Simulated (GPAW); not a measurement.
**MnO2 (Pyrolusite): what the settings do to the optical spectrum**

Aim: to see which settings the spectrum of MnO2 (Pyrolusite) depends on, and what each costs.

Program: GPAW 26.7.0. Level of theory: DFT, PBE, plane-wave PAW (GPAW data sets), scalar-relativistic, RPA, optical limit. Results are calculated unless marked as measured.

## 1. The structure

It takes space group P4_2/mnm (No. 136, tetragonal). The conventional cell has a = 4.398 Å, b = 4.398 Å, c = 2.873 Å, α = 90.00°, β = 90.00°, γ = 90.00°. Mn has 6 O at 1.88 to 1.90 Å nearest. O has 3 Mn at 1.88 to 1.90 Å nearest. Farther neighbours and most contacts between anions are not listed.

## 2. Ground state

First the ground state: is it a metal or has it a gap?

This step: DFT, PBE, plane-wave PAW (GPAW data sets), scalar-relativistic, ground state (GPAW 26.7.0).

The input, gs.py:

```python
from ase import Atoms
from ase.dft.bandgap import bandgap
from gpaw import GPAW, PW, FermiDirac

atoms = Atoms(['Mn', 'Mn', 'O', 'O', 'O', 'O'],
              cell=[[4.39830000, 0.00000000, 0.00000000],
                    [0.00000000, 4.39830000, 0.00000000],
                    [0.00000000, 0.00000000, 2.87300000]],
              scaled_positions=[[0.50000000, 0.50000000, 0.50000000],
                                [0.00000000, 0.00000000, 0.00000000],
                                [0.80515000, 0.19485000, 0.50000000],
                                [0.69485000, 0.69485000, 0.00000000],
                                [0.19485000, 0.80515000, 0.50000000],
                                [0.30515000, 0.30515000, 0.00000000]],
              pbc=[True, True, True])
atoms.set_initial_magnetic_moments([4.0, 4.0, 0.0, 0.0, 0.0, 0.0])
atoms.calc = GPAW(mode=PW(450), xc='PBE', kpts={'size': (5, 5, 8), 'gamma': True},
                  occupations=FermiDirac(0.05), maxiter=150, txt='gs.txt')
print('energy (eV)', atoms.get_potential_energy())
print('Fermi level (eV)', atoms.calc.get_fermi_level())
print('valence electrons', atoms.calc.get_number_of_electrons())
print('gap (eV)', bandgap(atoms.calc, output=None)[0])
print('direct gap (eV)', bandgap(atoms.calc, direct=True, output=None)[0])
print('moments', atoms.get_magnetic_moments().round(3).tolist())
atoms.calc.write('gs.gpw')
```

Run with:

```
> OMP_NUM_THREADS=1 python gs.py
```

Numbers of over 12 decimals in the logs are rounded to 6 here.

The log of the run:

```text
__  _  _
 | _ |_)|_||  |
 |__||  | ||/\| - 26.7.0

Versions:
  Python: 3.12.14
  ASE:    3.29.0
  Numpy:  2.5.5
  Scipy:  1.18.1
  Libxc:  7.0.0

Input parameters:
  mode=PW(ecut=450.000000),
  kpts=MonkhorstPack(size=(5, 5, 8), gamma=True),
  maxiter=150,
  occupations=Occupations(name='fermi-dirac', width=0.05, fixmagmom=False),
  xc=XC(name='PBE')

Diagonalizing LCAO Hamiltonian
Converting LCAO to pw mode
[...]
|         34 |        13.892 |     0.000 |        14.363 |     0.000 |
|        ... |               |           |               |           |
|         41 |        25.016 |     0.000 |        25.897 |     0.000 |

No gap
No difference between direct/indirect transitions

--- standard output ---
energy (eV) -46.180244
Fermi level (eV) 6.495422
valence electrons 54.0
gap (eV) 0.0
direct gap (eV) 0.0
moments [2.684, 2.685, 0.073, 0.073, 0.073, 0.073]
[key lines of the parts left out:]
Converged in 13 steps
Free energy:     -46.181959
dipole moment: (-10.226220, -10.226220, -22.882493)  # |e|*Ang
```

Elapsed: 2.1 min, on 1 thread of Arm Neoverse V1, shared host; peak memory 0.23 GiB.

Read-outs, printed or worked out from the files:

```
energy       : -46.18 eV
Fermi energy : 6.495 eV
electrons    : 54
site moments : 2.684, 2.685, 0.073, 0.073, 0.073, 0.073 μB
```

There are states at the Fermi level within the smearing, so the occupations stay smeared and the carriers get a Drude term.

## 3. Bands for the response

The response needs many more empty bands than the density does.

This step: DFT, PBE, plane-wave PAW (GPAW data sets), scalar-relativistic, bands at fixed density (GPAW 26.7.0).

The input, nscf.py:

```python
from ase.dft.bandgap import bandgap
from gpaw import GPAW, FermiDirac

calc = GPAW('gs.gpw').fixed_density(kpts={'size': (8, 8, 12), 'gamma': True}, nbands=54, convergence={'bands': 48},
                                    occupations=FermiDirac(0.05), txt='nscf.txt')
print('gap (eV)', bandgap(calc, output=None)[0])
print('direct gap (eV)', bandgap(calc, direct=True, output=None)[0])
print('top band over the Fermi level (eV)', min(calc.get_eigenvalues(kpt=k)[47] for k in range(len(calc.get_ibz_k_points()))) - calc.get_fermi_level())
calc.write('full.gpw', mode='all')
```

Run with:

```
> OMP_NUM_THREADS=1 python nscf.py
```

The log of the run:

```text
Diagonalizing LCAO Hamiltonian
Converting LCAO to pw mode
convergence criteria:
- Maximum integral of absolute [eigenst]ate change: 4e-08 eV^2 / valence electron
maximum number of iterations: 150

SCF iterations
|iter     |      energy | eigst |  dens |  magmom |
|iter:   1||             | +2.26 |       |  +5.9908|
|iter:   2||             | +1.08 |       |  +5.9908|
|iter:   3||             | -0.18 |       |  +5.9908|
[...]
|iter:   8||             | -6.12 |       |  +5.9908|
|iter:   9||             | -7.06 |       |  +5.9908|
|iter:  10||             | -7.86c|       |  +5.9908|
SCF steps: 10
  __  _  _
 | _ |_)|_||  |
 |__||  | ||/\| - 26.7.0

Versions:
  Python: 3.12.14
  ASE:    3.29.0
  Numpy:  2.5.5
  Scipy:  1.18.1
  Libxc:  7.0.0

Input parameters:
  mode=PW(ecut=450.000000),
  convergence={'bands': 48},
  gpts=array([24, 24, 15]),
  kpts=MonkhorstPack(size=(8, 8, 12), gamma=True),
  maxiter=150,
  nbands=54,
  occupations=Occupations(name='fermi-dirac', width=0.05, fixmagmom=False),
  parallel={},
  xc=XC(name='PBE')

--- standard output ---
gap (eV) 0.0
direct gap (eV) 0.0
top band over the Fermi level (eV) 21.229243
```

Wall time 5.9 min (1 thread); peak memory 0.54 GiB.

## 4. Dielectric function, RPA

Local fields let the induced charge screen the field inside the cell, which as a rule lowers ε, most along directions where the density is uneven.

This step: DFT, PBE, plane-wave PAW (GPAW data sets), scalar-relativistic, RPA, optical limit (GPAW 26.7.0).

The input, df.py:

```python
from gpaw.response.df import DielectricFunction

df = DielectricFunction('full.gpw', frequencies={'type': 'nonlinear', 'domega0': 0.03, 'omega2': 8},
                        ecut=50,
                        eta=0.2,
                        nbands=48,
                        rate=0.05,
                        txt='df.txt')
for direction in ['x', 'z']:
    df.get_dielectric_function(xc='RPA', direction=direction, filename=f'df_{direction}.csv')
```

Run with:

```
> OMP_NUM_THREADS=1 python df.py
```

The log of the run:

```text
Using integrator: PointIntegrator
NonLinearFrequencyDescriptor(from 0.000 to 107.836 eV, 547 points)
Nonperiodic BCs:  [False False False]
Using integrator: PointIntegrator
NonLinearFrequencyDescriptor(from 0.000 to 107.836 eV, 547 points)
Nonperiodic BCs:  [False False False]
Using integrator: PointIntegrator

Calculating chi0 body with:
    Ground state adapter containing:
    Number of spins: 2
    Number of kpoints: 768
    Number of irreducible kpoints: 147
    Number of completely occupied states: 23
    Number of partially occupied states: 32

[...]
Integral kind: spectral function wings

Calculating drude chi0 with:
    Number of frequency points:547
    Plasma frequency decay rate: 0.05 eV

    Ground state adapter containing:
    Number of spins: 2
    Number of kpoints: 768
    Number of irreducible kpoints: 147
    Number of completely occupied states: 23
    Number of partially occupied states: 32

Symmetries of q_c:
    Direct symmetries (Uq -> q): 8
    Indirect symmetries (TUq -> q): 0
In total 8 allowed symmetries.

147 groups of equivalent kpoints. 80.859375% reduction.

Integral kind: intraband
Plasma frequency:
[[0.43-0.j 0.01-0.j 0.  +0.j]
 [0.01-0.j 0.43-0.j 0.  +0.j]
 [0.  +0.j 0.  +0.j 0.47+0.j]]
```

Wall time 1.8 min (1 thread); peak memory 0.32 GiB.

Sum at mesh points, not converged in k. Im ε against photon energy; read off at these points:

| photon energy (eV) | E ∥ x | E ∥ z |
| --- | --- | --- |
| 0.50 | 0.674 | 0.836 |
| 1.00 | 1.39 | 1.63 |
| 1.50 | 4.19 | 4.40 |
| 2.00 | 7.57 | 7.56 |
| 2.36 | 8.31 | 8.26 |
| 2.50 | 8.11 | 8.80 |
| 3.00 | 7.29 | 8.77 |
| 3.50 | 7.26 | 8.93 |
| 4.00 | 6.61 | 8.75 |
| 4.29 | 6.55 | 9.07 |
| 4.50 | 6.33 | 8.63 |
| 5.00 | 6.61 | 7.42 |
| 5.50 | 5.78 | 6.98 |
| 6.00 | 4.88 | 6.58 |
| 6.50 | 4.59 | 6.42 |
| 7.00 | 3.31 | 5.99 |
| 7.50 | 2.41 | 3.88 |
| 8.00 | 1.65 | 2.50 |
| 8.50 | 1.35 | 1.75 |
| 9.00 | 1.14 | 1.14 |
| 9.50 | 1.02 | 0.918 |
| 10.00 | 0.910 | 0.705 |
| 10.50 | 0.748 | 0.586 |
| 11.00 | 0.825 | 0.542 |
| 11.50 | 0.827 | 0.513 |
| 12.00 | 0.992 | 0.775 |
| 12.50 | 1.04 | 0.777 |
| 13.00 | 1.05 | 0.715 |
| 13.50 | 1.18 | 0.830 |
| 14.00 | 1.30 | 0.978 |
| 14.50 | 1.28 | 1.04 |
| 15.00 | 1.27 | 1.19 |
| 15.50 | 1.48 | 1.36 |
| 16.00 | 1.48 | 1.58 |
| 16.50 | 1.33 | 1.66 |
| 17.00 | 1.40 | 1.96 |
| 17.50 | 1.43 | 1.89 |
| 18.00 | 1.53 | 2.00 |
| 18.50 | 1.57 | 2.07 |
| 19.00 | 1.67 | 1.93 |
| 19.50 | 1.82 | 1.69 |
| 20.00 | 1.83 | 1.69 |
| 20.50 | 1.85 | 1.67 |
| 21.00 | 1.74 | 1.62 |

The Im ε (E ∥ x) has its highest peak at 2.36 eV.

## 5. Broadening, 0.5 eV

Only the lines' width or shape changes, not the transitions.

The input, df.py:

```python
from gpaw.response.df import DielectricFunction

df = DielectricFunction('full.gpw', frequencies={'type': 'nonlinear', 'domega0': 0.03, 'omega2': 8},
                        ecut=50,
                        eta=0.5,
                        nbands=48,
                        rate=0.05,
                        txt='df.txt')
for direction in ['x']:
    df.get_dielectric_function(xc='RPA', direction=direction, filename=f'df_{direction}.csv')
```

Run with:

```
> OMP_NUM_THREADS=1 python df.py
```

The log of the run:

```text
Using integrator: PointIntegrator
NonLinearFrequencyDescriptor(from 0.000 to 107.836 eV, 547 points)
Nonperiodic BCs:  [False False False]
Using integrator: PointIntegrator
NonLinearFrequencyDescriptor(from 0.000 to 107.836 eV, 547 points)
Nonperiodic BCs:  [False False False]
Using integrator: PointIntegrator

Calculating chi0 body with:
    Ground state adapter containing:
    Number of spins: 2
    Number of kpoints: 768
    Number of irreducible kpoints: 147
    Number of completely occupied states: 23
    Number of partially occupied states: 32

[...]
Integral kind: spectral function wings

Calculating drude chi0 with:
    Number of frequency points:547
    Plasma frequency decay rate: 0.05 eV

    Ground state adapter containing:
    Number of spins: 2
    Number of kpoints: 768
    Number of irreducible kpoints: 147
    Number of completely occupied states: 23
    Number of partially occupied states: 32

Symmetries of q_c:
    Direct symmetries (Uq -> q): 8
    Indirect symmetries (TUq -> q): 0
In total 8 allowed symmetries.

147 groups of equivalent kpoints. 80.859375% reduction.

Integral kind: intraband
Plasma frequency:
[[0.43-0.j 0.01-0.j 0.  +0.j]
 [0.01-0.j 0.43-0.j 0.  +0.j]
 [0.  +0.j 0.  +0.j 0.47+0.j]]
```

It took 1.8 min on 1 thread; peak memory 0.32 GiB.

The runs together. Im ε against photon energy; read off at these points:

| photon energy (eV) | base run | broadening, 0.5 eV |
| --- | --- | --- |
| 1.0 | 1.39 | 1.89 |
| 2.0 | 7.57 | 5.94 |
| 2.4 | 8.28 | 6.67 |
| 2.5 | 8.11 | 6.70 |
| 3.0 | 7.29 | 6.60 |
| 4.0 | 6.61 | 6.17 |
| 5.0 | 6.61 | 5.82 |
| 6.0 | 4.88 | 4.69 |
| 7.0 | 3.31 | 3.26 |
| 8.0 | 1.65 | 1.90 |
| 9.0 | 1.14 | 1.30 |
| 10.0 | 0.910 | 1.01 |
| 11.0 | 0.825 | 0.911 |
| 12.0 | 0.992 | 1.02 |
| 13.0 | 1.05 | 1.11 |
| 14.0 | 1.30 | 1.26 |
| 15.0 | 1.27 | 1.31 |
| 16.0 | 1.48 | 1.41 |
| 17.0 | 1.40 | 1.39 |
| 18.0 | 1.53 | 1.49 |
| 19.0 | 1.67 | 1.63 |
| 20.0 | 1.83 | 1.75 |
| 21.0 | 1.74 | 1.67 |

The Im ε (base run) has its highest peak at 2.36 eV.

## 6. Tetrahedron sum

Tetrahedron integration interpolates energies linearly between mesh points.

Changes to df.py since step 5:

```diff
@@ -4,4 +4,5 @@
                         ecut=50,
-                        eta=0.5,
+                        eta=0.2,
                         nbands=48,
+                        integrationmode='tetrahedron integration',
                         rate=0.05,
```

Run with:

```
> OMP_NUM_THREADS=1 python df.py
```

The log of the run:

```text
Using integrator: TetrahedronIntegrator
NonLinearFrequencyDescriptor(from 0.000 to 107.836 eV, 547 points)
Nonperiodic BCs:  [False False False]
Using integrator: TetrahedronIntegrator
NonLinearFrequencyDescriptor(from 0.000 to 107.836 eV, 547 points)
Nonperiodic BCs:  [False False False]
Using integrator: TetrahedronIntegrator

Calculating chi0 body with:
    Ground state adapter containing:
    Number of spins: 2
    Number of kpoints: 768
    Number of irreducible kpoints: 147
    Number of completely occupied states: 23
    Number of partially occupied states: 32

[...]
In total 8 allowed symmetries.

147 groups of equivalent kpoints. 80.859375% reduction.

Calculating drude chi0 with:
    Number of frequency points:547
    Plasma frequency decay rate: 0.05 eV

    Ground state adapter containing:
    Number of spins: 2
    Number of kpoints: 768
    Number of irreducible kpoints: 147
    Number of completely occupied states: 23
    Number of partially occupied states: 32

Symmetries of q_c:
    Direct symmetries (Uq -> q): 8
    Indirect symmetries (TUq -> q): 0
In total 8 allowed symmetries.

147 groups of equivalent kpoints. 80.859375% reduction.

Plasma frequency:
[[0.22+0.j 0.  +0.j 0.  +0.j]
 [0.  +0.j 0.22+0.j 0.  +0.j]
 [0.  +0.j 0.  +0.j 0.19+0.j]]
```

It took 2.4 min on 1 thread; peak memory 0.32 GiB.

The tetrahedron sum gives smoother curves; where it departs from the point sum, at least one of the two isn't converged on this mesh.

The runs together. The Im ε by photon energy; read off at these points:

| photon energy (eV) | base run | tetrahedron sum |
| --- | --- | --- |
| 1.0 | 1.39 | 1.30 |
| 2.0 | 7.57 | 7.18 |
| 2.4 | 8.28 | 8.76 |
| 3.0 | 7.29 | 7.49 |
| 4.0 | 6.61 | 6.63 |
| 5.0 | 6.61 | 6.50 |
| 6.0 | 4.88 | 5.05 |
| 7.0 | 3.31 | 3.37 |
| 8.0 | 1.65 | 1.68 |
| 9.0 | 1.14 | 1.13 |
| 10.0 | 0.910 | 0.901 |
| 11.0 | 0.825 | 0.799 |
| 12.0 | 0.992 | 0.984 |
| 13.0 | 1.05 | 1.11 |
| 14.0 | 1.30 | 1.34 |
| 15.0 | 1.27 | 1.28 |
| 16.0 | 1.48 | 1.48 |
| 17.0 | 1.40 | 1.42 |
| 18.0 | 1.53 | 1.53 |
| 19.0 | 1.67 | 1.69 |
| 20.0 | 1.83 | 1.84 |
| 21.0 | 1.74 | 1.71 |

## 7. What came out

What this shows: The carriers' damping of 0.05 eV is typed, not computed; it shapes the response at the lowest energies. The magnetic state comes from one start and need not be the lowest. The curves end at 21 eV, about where the summed bands run out. In this version of GPAW the matrix elements of the optical limit are incomplete, which can lower ε − 1 by up to a tenth where first-row anions or d states rule, and shift it by more in d metals. GPAW's carrier term has the form −ωp²/(ω + i·rate)², which damps like twice the rate and fails at low energy, so the curves leave the lowest energies out. In the base run the sum runs over mesh points 0.18 Å⁻¹ apart with no interpolation, so peaks are partly noise of the mesh, and the Drude plasma energy, a sum over the Fermi surface, isn't converged. Besides steps told in other documents, this task had 1 step that the program refused or didn't finish; those not told in a step above aren't shown.

[Machine, clock and banner lines and Python warnings are left out of the logs.]

[Logs are printed without paths, hosts, clocks, repeated set-up lines and the standing remarks that a program may print on its own settings, such as how far it seeks lower states.]

[Hosts, paths, dates, database ids (printed as entryN), source tags and the programs' standing remarks are cut or masked in the printed files.]
